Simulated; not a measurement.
## A convergence test on GeS (Pnma): k mesh of the hybrid

Aim: see how gap, energy and time of GeS (Pnma) follow the k mesh of the hybrid.

Main program and level: unnamed code; DFT, HSE06, plane waves, PAW.

This is a report of a sequence of runs, with most program output left out.

## (1) Set-up

The structure is orthorhombic, space group Pnma (No. 62). Conventional cell: a = 10.481 Å, b = 3.646 Å, c = 4.299 Å, α = 90.00°, β = 90.00°, γ = 90.00°. Nearest to Ge lie 3 S at 2.44 to 2.45 Å. Nearest to S lie 3 Ge at 2.44 to 2.45 Å. Farther neighbours and most contacts between anions are not listed.

The cell and positions come from the Crystallography Open Database and are kept as given unless a step says otherwise. The default PAW set here is soft_2. Its files were made with PBE.

## (2) k mesh of the hybrid: 1×2×2

Input file input.yaml:

```yaml
crystal:
  lattice:
    - [10.481, 0.0, 0.0]
    - [0.0, 3.646, 0.0]
    - [0.0, 0.0, 4.299]
  atoms:
    - { symbol: Ge, position: [0.1221, 0.25, 0.1277] }
    - { symbol: Ge, position: [0.3779, 0.75, 0.6277] }
    - { symbol: Ge, position: [0.6221, 0.25, 0.3723] }
    - { symbol: Ge, position: [0.8779, 0.75, 0.8723] }
    - { symbol: S, position: [0.8495, 0.25, 0.5023] }
    - { symbol: S, position: [0.6505, 0.75, 0.0023] }
    - { symbol: S, position: [0.3495, 0.25, 0.9977] }
    - { symbol: S, position: [0.1505, 0.75, 0.4977] }
kpoints:
  mp_grid: { grid: [1, 2, 2] }
  band_path:
    path:
      - [0.0, 0.0, 0.0]
      - [0.5, 0.0, 0.0]
      - [0.5, 0.5, 0.0]
      - [0.0, 0.5, 0.0]
      - [0.0, 0.0, 0.5]
      - [0.5, 0.0, 0.5]
      - [0.5, 0.5, 0.5]
      - [0.0, 0.5, 0.5]
      - [0.0, 0.0, 0.3]
    npoints: 1
hamiltonian:
  xc: hse06
scf:
  occupations: { method: fixed }
  n_extra_bands: 6
output:
  eigenvalues: true
```

Run with:

```sh
$ dft run input.yaml --threads 3 --pin off --max-ram 92160MiB --backend cuda --events-out ev --progress --plain --runs-dir out --devices 1 --max-vram 13GiB
```

The job ended after 15 s (1 × NVIDIA H100 80GB HBM3 (shared by 6 runs) with 3 threads of AMD EPYC 7R13 (Zen 3), shared host; peak memory 1.1 GiB; 12 s of CPU time).

Numbers from this step:

```
gap                     : 1.669 eV
valence top at          : k = (0.000, 0.000, 0.300)
conduction bottom at    : Γ
least direct gap        : 1.733 eV
exact-exchange fraction : 0.25
```

The gap is indirect, with the least direct gap 0.06 eV higher.

## (3) k mesh of the hybrid: 2×4×2

input.yaml: that of step 2 with these lines changed.

```diff
@@ -15,3 +15,3 @@
 kpoints:
-  mp_grid: { grid: [1, 2, 2] }
+  mp_grid: { grid: [2, 4, 2] }
   band_path:
```

The job ended after 24 s (1 × NVIDIA H100 80GB HBM3 (shared by 6 runs) with 3 threads; peak memory 1.3 GiB; 28 s of CPU time).

This step gave:

- gap: 1.662 eV
- valence top at: k = (0.000, 0.000, 0.300)
- conduction bottom at: Γ
- least direct gap: 1.718 eV

The gap is 1.662 eV, −0.007 eV from the run before at this level.

## (4) k mesh of the hybrid: 2×4×4

input.yaml: that of step 3 with these lines changed.

```diff
@@ -15,3 +15,3 @@
 kpoints:
-  mp_grid: { grid: [2, 4, 2] }
+  mp_grid: { grid: [2, 4, 4] }
   band_path:
```

Wall time 43 s (1 × NVIDIA H100 80GB HBM3 (shared by 6 runs) with 3 threads); peak memory 1.4 GiB.

Numbers from this step:

```
gap                  : 1.669 eV
valence top at       : k = (0.000, 0.000, 0.300)
conduction bottom at : Γ
least direct gap     : 1.709 eV
```

The gap is 1.669 eV, +0.007 eV from the run before at this level.

## (5) k mesh of the hybrid: 2×6×4

input.yaml: that of step 4 with these lines changed.

```diff
@@ -15,3 +15,3 @@
 kpoints:
-  mp_grid: { grid: [2, 4, 4] }
+  mp_grid: { grid: [2, 6, 4] }
   band_path:
```

The job ended after 36 s (1 × NVIDIA H100 80GB HBM3 (shared by 6 runs) with 3 threads; peak memory 1.5 GiB).

Numbers from this step:

```yaml
gap: 1.671 eV
valence_top_at: k = (0.000, 0.000, 0.300)
conduction_bottom_at: Γ
least_direct_gap: 1.711 eV
```

The gap is 1.671 eV, +0.002 eV from the run before at this level.

## (6) The series

Differences are against the last row; a negative gap means that bands overlap, and a run with a band path holds that path's time. Times are wall times on 1 × NVIDIA H100 80GB HBM3 (shared by 6 runs) with 3 threads of AMD EPYC 7R13 (Zen 3), shared host, good to a factor of about two.

```csv
k mesh of the hybrid,gap (eV),direct gap (eV),gap error (eV),energy error (meV/atom),irreducible k,time
1×2×2,1.669,1.733,−0.002,+149.2,4,15 s
2×4×2,1.662,1.718,−0.009,−2.1,12,24 s
2×4×4,1.669,1.709,−0.002,−1.1,18,43 s
2×6×4,1.671,1.711,+0.000,+0.0,24,36 s
```

## (7) Results

```
1×2×2 : 1.669 eV
2×4×2 : 1.662 eV
2×4×4 : 1.669 eV
2×6×4 : 1.671 eV
```

In words: The gap holds to 0.02 eV from 1×2×2 on, the cheapest setting tried. At 1×2×2 the gap is off by −0.002 eV and the energy by +149 meV/atom. The gap is read over the mesh and added points near the edges, so meshes differ mainly through the density and, for a hybrid, the exchange operator.

[Paths, hosts, dates, memory and timing lines, banners, echoed tables and standing remarks are left out of the program output.]

[Logs are printed without paths, hosts, clocks, repeated set-up lines and the standing remarks that a program may print on its own settings, such as how far it seeks lower states.]

[Runs of the session that timed out or met a known fault of the program may be left out.]

[Cells called generated may have been cut or substituted from an entry of the Crystallography Open Database or the Materials Project.]

[Hosts, paths, dates, database ids (printed as entryN), source tags and the programs' standing remarks are cut or masked in the printed files.]
